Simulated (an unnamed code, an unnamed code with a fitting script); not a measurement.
Planning a run of the unnamed code on WS2 (P-6m2). The input:

```yaml
crystal:
  lattice:
    - [3.1693277746, 0.0, 0.0]
    - [-1.5846638873, 2.7447183657, 0.0]
    - [0.0, 0.0, 19.3352211631]
  atoms:
    - { symbol: W, position: [0.6666666667, 0.3333333333, 0.6597295695] }
    - { symbol: W, position: [0.3333333333, 0.6666666667, 0.9830579377] }
    - { symbol: W, position: [0.3333333333, 0.6666666667, 0.3363904902] }
    - { symbol: S, position: [0.6666666667, 0.3333333333, 1.0638836333] }
    - { symbol: S, position: [0.6666666667, 0.3333333333, 0.4172389699] }
    - { symbol: S, position: [0.3333333333, 0.6666666667, 0.7405697179] }
    - { symbol: S, position: [0.6666666667, 0.3333333333, 0.902209785] }
    - { symbol: S, position: [0.6666666667, 0.3333333333, 0.2555645972] }
    - { symbol: S, position: [0.3333333333, 0.6666666667, 0.5788892892] }
kpoints:
  mp_grid: { grid: [4, 4, 1] }
hamiltonian:
  xc: hse06
scf:
  occupations: { method: fixed }
  n_extra_bands: 7
  lower_state_search: "off"
  convergence: { dr2_threshold: 1.0e-09 }
output:
  eigenvalues: true
basis:
  ecutwfc: 650
```

```sh
dft run input.yaml --threads 16 --pin off --max-ram 27648MiB --backend cpu --events-out ev --progress --plain --runs-dir out
```

Estimate wall time and host memory on 16 threads of Arm Neoverse V2, shared host.

It took 23 s; on shared hardware allow 12 s to 46 s. Peak host memory was 2.7 GiB. The sizes that set the cost: 6393 plane waves a state, 4 irreducible k points and 27 SCF cycles.

Exact exchange couples every pair of k points and filled bands, so it costs far more than a semilocal run.

[Paths, hosts, dates, memory and timing lines, banners, echoed tables and standing remarks are left out of the program output.]

[Logs are printed without paths, hosts, clocks, repeated set-up lines and the standing remarks that a program may print on its own settings, such as how far it seeks lower states.]

[Runs of the session that timed out or met a known fault of the program may be left out.]

[Hosts, paths, dates, database ids (printed as entryN), source tags and the programs' standing remarks are cut or masked in the printed files.]
